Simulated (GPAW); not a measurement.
**KBr (Pm-3m): G0W0 on several meshes in GPAW**

How does the mesh move the gap of KBr (Pm-3m)?

Program: GPAW 26.7.0. Level of theory: LDA and many-body steps on it, plane waves. Results are calculated unless marked as measured.

## (1) Starting point

It takes space group Pm-3m (No. 221, cubic). Conventional cell: a = 4.043 Å, b = 4.043 Å, c = 4.043 Å, α = 90.00°, β = 90.00°, γ = 90.00°. K has 8 Br at 3.50 Å nearest. Nearest to Br lie 8 K at 3.50 Å. Farther neighbours and most contacts between anions are not listed.

Structure file:

```cif
data_structure
_symmetry_space_group_name_H-M 'Pm-3m'
_symmetry_Int_Tables_number 221
_cell_length_a 4.0435
_cell_length_b 4.0435
_cell_length_c 4.0435
_cell_angle_alpha 90.000
_cell_angle_beta 90.000
_cell_angle_gamma 90.000
_cell_volume 66.11
loop_
_atom_site_label
_atom_site_type_symbol
_atom_site_symmetry_multiplicity
_atom_site_Wyckoff_symbol
_atom_site_fract_x
_atom_site_fract_y
_atom_site_fract_z
_atom_site_occupancy
K1 K 1 a 0.00000 0.00000 0.00000 1
Br1 Br 1 b 0.50000 0.50000 0.50000 1
```

The cell and positions are those that the Materials Project relaxed with its own functionals (PBE, PBE+U or r2SCAN), kept fixed. This is not the form that KBr usually takes at ambient conditions.

## (2) Empty states on the mesh, 4×4×4 mesh, 434 bands

This step: GPAW 26.7.0; DFT, LDA, plane waves, PAW.

The sums over transitions need many empty states on a uniform mesh; this step solves for them.

The input, run.py:

```python
import json
import numpy as np
from gpaw.mpi import world
from gpaw import GPAW

calc = GPAW('gs.gpw').fixed_density(kpts={'size': (4, 4, 4), 'gamma': True},
    parallel={'domain': 1, 'band': 1},
    txt='nscf.txt')
calc.diagonalize_full_hamiltonian(nbands=434)
calc.write('full.gpw', mode='all')
res = {}
kpts = calc.get_ibz_k_points()
res['kpts'] = kpts
res['eigenvalues'] = [calc.get_eigenvalues(kpt=k) for k in range(len(kpts))]
res['n_electrons'] = calc.get_number_of_electrons()

if world.rank == 0:
    with open('result.json', 'w') as f:
        json.dump(res, f, default=lambda x: x.tolist())
```

Launch:

```bash
mpirun -n 4 gpaw python run.py
```

Numbers of over 12 decimals in the logs are rounded to 6 here.

The program printed:

```text
Diagonalizing LCAO Hamiltonian
Converting LCAO to pw mode
convergence criteria:
- Maximum integral of absolute [eigenst]ate change: 4e-08 eV^2 / valence electron
maximum number of iterations: 100

SCF iterations
|iter     |     time |      energy | eigst |  dens |
|iter:   1|  |             | +1.43 |       |
|iter:   2|  |             | +0.57 |       |
|iter:   3|  |             | +0.09 |       |
[...]
|iter:  13|  |             | -6.82 |       |
|iter:  14|  |             | -7.13 |       |
|iter:  15|  |             | -7.42c|       |
SCF steps: 15
  __  _  _
 | _ |_)|_||  |
 |__||  | ||/\| - 26.7.0

Input parameters:
  mode=PW(ecut=450.000000),
  convergence={'density': 1e-06, 'bands': -3},
  gpts=array([20, 20, 20]),
  kpts=MonkhorstPack(size=(4, 4, 4), gamma=True),
  maxiter=100,
  nbands=15,
  occupations=Occupations(name='fermi-dirac', width=0.001, fixmagmom=False),
  parallel={'domain': 1, 'band': 1},
  xc=XC(name='LDA')
Matrix size: 1422x1422
# Writing to full.gpw (mode='all')
  [... matrices ...]

timing:  # [seconds]
  Total: 8.554  # ━━━━━━━━━━━━━━━━━━━━━━━━━━━━━━━━━━━━━━━━━━━━━━━━━━━━━━━━━━━
```

Run time: 12 s. Hardware: 4 MPI ranks of Arm Neoverse V2, shared host; peak memory 1.3 GiB; 46 s of CPU time.

This step gave:

| Property | Result |
| --- | --- |
| gap | 3.479 eV |
| k of the valence top | 0.5, 0.5, 0 |
| k of the conduction bottom | 0, 0, 0 |
| least direct gap | 3.748 eV |
| k points computed | 10 |
| lowest point of the top converged band, above the valence top | 189.5880 eV |

On this mesh the gap is 3.479 eV.

## (3) 4×4×4

Now the one-shot GW correction: screening in the RPA, then the self-energy of the levels asked for.

This step: G0W0 on LDA, plane waves, PAW.

The input, run.py:

```python
import json
import numpy as np
from gpaw.mpi import world
from gpaw.response.g0w0 import G0W0

gw = G0W0('full.gpw',
    filename='gw',
    kpts=[0, 7],
    bands=(6, 10),
    ecut=60,
    nbands=69,
    integrate_gamma='WS',
    ppa=True)
gw.calculate()
res = {mode: {k: v for k, v in r.items() if k != 'sigma_eskwn'}
       for mode, r in gw.all_results.items()}

if world.rank == 0:
    with open('result.json', 'w') as f:
        json.dump(res, f, default=lambda x: x.tolist())
```

Launch:

```bash
mpirun -n 4 gpaw python run.py
```

The program printed:

```text
Using integrator: PointIntegrator
FrequencyGridDescriptor(from 0.000+0.000j to 0.000+27.211j eV, 2 points)
Nonperiodic BCs:  [False False False]
Using integrator: PointIntegrator
FrequencyGridDescriptor(from 0.000+0.000j to 0.000+27.211j eV, 2 points)
Nonperiodic BCs:  [False False False]
  ___  _ _ _
 |   || | | |
 | | || | | |
 |__ ||_____|
 |___|

BZ k-points: Symmetries present (total): 48

  [... matrices ...]
64 k-points: 4 x 4 x 4 Monkhorst-Pack grid + [1/8,1/8,1/8]
10 k-points in the irreducible part of the Brillouin zone
       k-points in crystal coordinates                weights
   0:     0.00000000    0.00000000    0.00000000          1/64
   1:     0.25000000    0.00000000    0.00000000          6/64
   2:     0.25000000    0.25000000    0.00000000         12/64
   3:     0.25000000    0.25000000    0.25000000          8/64
   4:     0.50000000    0.00000000    0.00000000          3/64
   5:     0.50000000    0.25000000    0.00000000         12/64
   6:     0.50000000    0.25000000    0.25000000         12/64
   7:     0.50000000    0.50000000    0.00000000          3/64
   8:     0.50000000    0.50000000    0.25000000          6/64
   9:     0.50000000    0.50000000    0.50000000          1/64

Distributing spins, k-points and bands (1 x 2 x 4) over 4 processes
Number of blocks: 1

Quasi particle states:
k-points (IBZ indices): [0, 7]
Band range: (6, 10)
  [... matrices ...]
Computational parameters:
Plane wave cut-off: 60 eV
Number of bands: 69
Coulomb cutoff: None
Broadening: 0.1 eV

fxc modes: GW
Kernel: RPA
Using Godby-Needs plasmon-pole approximation:
  Fitting energy: i*E0, E0 = 1.000 Hartree
Summing all q:

Calculating screened Coulomb potential
No Coulomb truncation
FrequencyGridDescriptor(from 0.000+0.000j to 0.000+27.211j eV, 2 points)
Removing empty qpoint cache files...

Calculating chi0 body with:
    Ground state adapter containing:
    Number of spins: 1
    Number of kpoints: 64
    Number of irreducible kpoints: 10
    Number of completely occupied states: 8
    Number of partially occupied states: 8
    Occupied states memory: 0.9765625 M / cpu

    Linear response parametrization:
    q_c: [0.0, 0.0, 0.0]
    Number of frequency points: 2
    Planewave cutoff: 60.0
    Number of bands: 69
    Number of planewaves: 81
    Broadening (eta): 1e-06
    comm.size: 4
    kncomm.size: 4
    blockcomm.size: 1

    Memory estimate of potentially large arrays:
        chi0_wGG: 0.200226 M / cpu
Integrating chi0 body.

Symmetries of q_c:
    Direct symmetries (Uq -> q): 48
    Indirect symmetries (TUq -> q): 0
In total 48 allowed symmetries.

  [... matrices ...]
10 groups of equivalent kpoints. 84.375% reduction.

Integral kind: response function
Integrating chi0 head and wings.

Symmetries of q_c:
    Direct symmetries (Uq -> q): 48
    Indirect symmetries (TUq -> q): 0
In total 48 allowed symmetries.

  [... matrices ...]
10 groups of equivalent kpoints. 84.375% reduction.

Integral kind: response function wings

Calculating chi0 body with:
    Ground state adapter containing:
    Number of spins: 1
    Number of kpoints: 64
    Number of irreducible kpoints: 10
    Number of completely occupied states: 8
    Number of partially occupied states: 8
    Occupied states memory: 0.9765625 M / cpu

    Linear response parametrization:
[... the further q-points ...]

Results:
f:      Occupation numbers
eps:     KS-eigenvalues [eV]
vxc:     KS vxc [eV]
exx:     Exact exchange [eV]
sigma:   Self-energies [eV]
dsigma:  Self-energy derivatives
Z:       Renormalization factors
qp:      QP-energies [eV]

k-point 0 (0): (0.000, 0.000, 0.000)                GW
band       f     eps     vxc     exx   sigma  dsigma       Z      qp
                                                                   GW
   6   1.000   0.362 -15.832 -19.366   2.154  -0.222   0.818  -0.766
   7   1.000   0.362 -15.832 -19.366   2.154  -0.222   0.818  -0.766
   8   0.000   4.110  -9.417  -5.070  -2.993  -0.160   0.862   5.277
   9   0.000   6.223  -8.797  -3.883  -3.063  -0.161   0.861   7.817

k-point 1 (7): (0.500, 0.500, 0.000)                GW
band       f     eps     vxc     exx   sigma  dsigma       Z      qp
                                                                   GW
   6   1.000  -0.791 -14.390 -18.337   2.285  -0.227   0.815  -2.146
   7   1.000   0.631 -16.205 -19.663   2.141  -0.221   0.819  -0.447
   8   0.000   5.545  -8.463  -3.866  -3.062  -0.159   0.863   6.869
   9   0.000   6.868 -10.029  -4.860  -3.113  -0.157   0.864   8.645
```

It took 9.4 s on 4 MPI ranks; peak memory 0.98 GiB; 37 s of CPU time.

This step gave:

```
G0W0 gap on the points computed              : 5.724 eV
least direct G0W0 gap on the computed points : 6.044 eV
Z at the valence top                         : 0.8191
Z at the conduction bottom                   : 0.8622
starting gap on the mesh                     : 3.479 eV
k of the valence top                         : 0.5, 0.5, 0
k of the conduction bottom                   : 0, 0, 0
```

The gap on the mesh goes from 3.48 eV to 5.72 eV, a correction of +2.25 eV.

## (4) Empty states on the mesh, 6×6×6 mesh, 79 bands

This step: DFT, LDA, plane waves, PAW.

The input, run.py:

```python
import json
import numpy as np
from gpaw.mpi import world
from gpaw import GPAW

calc = GPAW('gs.gpw').fixed_density(kpts={'size': (6, 6, 6), 'gamma': True},
    nbands=92,
    convergence={'bands': 79},
    txt='nscf.txt')
calc.write('full.gpw', mode='all')
res = {}
kpts = calc.get_ibz_k_points()
res['kpts'] = kpts
res['eigenvalues'] = [calc.get_eigenvalues(kpt=k) for k in range(len(kpts))]
res['n_electrons'] = calc.get_number_of_electrons()

if world.rank == 0:
    with open('result.json', 'w') as f:
        json.dump(res, f, default=lambda x: x.tolist())
```

Launch:

```bash
mpirun -n 4 gpaw python run.py
```

The program printed:

```text
Diagonalizing LCAO Hamiltonian
Converting LCAO to pw mode
convergence criteria:
- Maximum integral of absolute [eigenst]ate change: 4e-08 eV^2 / valence electron
maximum number of iterations: 100

SCF iterations
|iter     |     time |      energy | eigst |  dens |
|iter:   1|  |             | +4.13 |       |
|iter:   2|  |             | +2.89 |       |
|iter:   3|  |             | +1.73 |       |
[...]
|iter:  10|  |             | -6.06 |       |
|iter:  11|  |             | -6.84 |       |
|iter:  12|  |             | -7.48c|       |
SCF steps: 12
  __  _  _
 | _ |_)|_||  |
 |__||  | ||/\| - 26.7.0

Input parameters:
  mode=PW(ecut=450.000000),
  convergence={'bands': 79},
  gpts=array([20, 20, 20]),
  kpts=MonkhorstPack(size=(6, 6, 6), gamma=True),
  maxiter=100,
  nbands=92,
  occupations=Occupations(name='fermi-dirac', width=0.001, fixmagmom=False),
  parallel={},
  xc=XC(name='LDA')
# Writing to full.gpw (mode='all')
  [... matrices ...]

timing:  # [seconds]
  Total: 0.037  # ━━━━━━━━━━━━━━━━━━━━━━━━━━━━━━━━━━━━━━━━━━━━━━━━━━━━━━━━━━━
```

Elapsed: 11 s, on 4 MPI ranks; peak memory 0.68 GiB.

This step gave:

- gap: 3.479 eV
- k of the valence top: 0.5, 0.5, 0
- k of the conduction bottom: 0, 0, 0
- least direct gap: 3.748 eV
- k points computed: 20
- lowest point of the top converged band, above the valence top: 51.5732 eV

On this mesh the gap is 3.479 eV.

## (5) 6×6×6

This step: G0W0 on LDA, plane waves, PAW.

The input, run.py:

```python
import json
import numpy as np
from gpaw.mpi import world
from gpaw.response.g0w0 import G0W0

gw = G0W0('full.gpw',
    filename='gw',
    kpts=[0, 16],
    bands=(6, 10),
    ecut=60,
    nbands=69,
    integrate_gamma='WS',
    ppa=True)
gw.calculate()
res = {mode: {k: v for k, v in r.items() if k != 'sigma_eskwn'}
       for mode, r in gw.all_results.items()}

if world.rank == 0:
    with open('result.json', 'w') as f:
        json.dump(res, f, default=lambda x: x.tolist())
```

Launch:

```bash
mpirun -n 4 gpaw python run.py
```

The program printed:

```text
Using integrator: PointIntegrator
FrequencyGridDescriptor(from 0.000+0.000j to 0.000+27.211j eV, 2 points)
Nonperiodic BCs:  [False False False]
Using integrator: PointIntegrator
FrequencyGridDescriptor(from 0.000+0.000j to 0.000+27.211j eV, 2 points)
Nonperiodic BCs:  [False False False]
  ___  _ _ _
 |   || | | |
 | | || | | |
 |__ ||_____|
 |___|

BZ k-points: Symmetries present (total): 48

  [... matrices ...]
216 k-points: 6 x 6 x 6 Monkhorst-Pack grid + [1/12,1/12,1/12]
20 k-points in the irreducible part of the Brillouin zone
       k-points in crystal coordinates                weights
   0:     0.00000000    0.00000000    0.00000000          1/216
   1:     0.16666667    0.00000000    0.00000000          6/216
   2:     0.16666667    0.16666667    0.00000000         12/216
[...]
9:     0.33333333    0.33333333    0.33333333          8/216
          ...
  19:     0.50000000    0.50000000    0.50000000          1/216

Distributing spins, k-points and bands (1 x 2 x 4) over 4 processes
Number of blocks: 1

Quasi particle states:
k-points (IBZ indices): [0, 16]
Band range: (6, 10)
  [... matrices ...]
Computational parameters:
Plane wave cut-off: 60 eV
Number of bands: 69
Coulomb cutoff: None
Broadening: 0.1 eV

fxc modes: GW
Kernel: RPA
Using Godby-Needs plasmon-pole approximation:
  Fitting energy: i*E0, E0 = 1.000 Hartree
Summing all q:

Calculating screened Coulomb potential
No Coulomb truncation
FrequencyGridDescriptor(from 0.000+0.000j to 0.000+27.211j eV, 2 points)
Removing empty qpoint cache files...

Calculating chi0 body with:
    Ground state adapter containing:
    Number of spins: 1
    Number of kpoints: 216
    Number of irreducible kpoints: 20
    Number of completely occupied states: 8
[...]
q_c: [1.3877787807814457e-17, 1.3877787807814457e-17, 1.3877787807814457e-17]
    Number of frequency points: 2
    Planewave cutoff: 60.0
    Number of bands: 69
    Number of planewaves: 81
    Broadening (eta): 1e-06
    comm.size: 4
    kncomm.size: 4
    blockcomm.size: 1

    Memory estimate of potentially large arrays:
        chi0_wGG: 0.200226 M / cpu
Integrating chi0 body.

Symmetries of q_c:
    Direct symmetries (Uq -> q): 48
    Indirect symmetries (TUq -> q): 0
In total 48 allowed symmetries.

  [... matrices ...]
20 groups of equivalent kpoints. 90.740741% reduction.

Integral kind: response function
Integrating chi0 head and wings.

Symmetries of q_c:
    Direct symmetries (Uq -> q): 48
    Indirect symmetries (TUq -> q): 0
In total 48 allowed symmetries.

  [... matrices ...]
20 groups of equivalent kpoints. 90.740741% reduction.

Integral kind: response function wings

Calculating chi0 body with:
    Ground state adapter containing:
    Number of spins: 1
    Number of kpoints: 216
    Number of irreducible kpoints: 20
    Number of completely occupied states: 8
    Number of partially occupied states: 8
[... the further q-points ...]

Results:
f:      Occupation numbers
eps:     KS-eigenvalues [eV]
vxc:     KS vxc [eV]
exx:     Exact exchange [eV]
sigma:   Self-energies [eV]
dsigma:  Self-energy derivatives
Z:       Renormalization factors
qp:      QP-energies [eV]

k-point 0 (0): (0.000, 0.000, 0.000)                GW
band       f     eps     vxc     exx   sigma  dsigma       Z      qp
                                                                   GW
   6   1.000   0.362 -15.832 -19.341   2.143  -0.224   0.817  -0.753
   7   1.000   0.362 -15.832 -19.341   2.143  -0.224   0.817  -0.753
   8   0.000   4.110  -9.417  -5.108  -2.965  -0.159   0.863   5.269
[...]
k-point 1 (16): (0.500, 0.500, 0.000)                GW
band       f     eps     vxc     exx   sigma  dsigma       Z      qp
                                                                   GW
[...]
8   0.000   5.545  -8.463  -3.870  -3.056  -0.159   0.863   6.871
   9   0.000   6.868 -10.029  -4.871  -3.102  -0.162   0.861   8.637
```

Wall time 31 s (4 MPI ranks); peak memory 1.2 GiB; 2 min of CPU time.

This step gave:

| Property | Result |
| --- | --- |
| G0W0 gap on the points computed | 5.704 eV |
| least direct G0W0 gap on the computed points | 6.023 eV |
| Z at the valence top | 0.8175 |
| Z at the conduction bottom | 0.8626 |
| starting gap on the mesh | 3.479 eV |
| k of the valence top | 0.5, 0.5, 0 |
| k of the conduction bottom | 0, 0, 0 |

Against G0W0 in GPAW (4×4×4 mesh, 69 bands, screening to 60 eV, Godby-Needs plasmon pole), the gap moves by −0.020 eV.

## (6) Side by side

Times are wall times on 4 MPI ranks of Arm Neoverse V2, shared host, good to a factor of about two.

```csv
run,mesh,bands,screening cutoff (eV),DFT gap (eV),gap on the mesh (eV),direct (eV),time
4×4×4,4×4×4,69,60,3.479,5.724,6.044,9.4 s
6×6×6,6×6×6,69,60,3.479,5.704,6.023,31 s
```

## (7) Summary of results

- 4×4×4: 5.724 eV
- 6×6×6: 5.704 eV
- known limits: not at the basis limit; no spin-orbit coupling; coarse k mesh

In words: 6×6×6: −0.020 eV against 4×4×4. Bands and cutoff are finite, so the gap is not at the basis limit. The miss can reach some tenths of an eV and take either sign; the mesh is an error of its own. These stock PAW sets were not made for GW; the filled d or f shell of Br lies in the frozen core, which bears on start and correction. In the G0W0 runs levels were corrected at 2 k points alone, so a gap called «on the mesh» is the least over those, and an edge elsewhere would be missed. The 4×4×4 mesh is coarse for this cell, which bears on the long-range parts of exchange and screening. The many-body steps are scalar-relativistic: spin-orbit coupling is not in them.

[Paths, hosts, dates, memory and timing lines, banners, echoed tables and standing remarks are left out of the program output.]

[Logs are printed without paths, hosts, clocks, repeated set-up lines and the standing remarks that a program may print on its own settings, such as how far it seeks lower states.]

[Runs of the session that timed out or met a known fault of the program may be left out.]

[Hosts, paths, dates, database ids (printed as entryN), source tags and the programs' standing remarks are cut or masked in the printed files.]
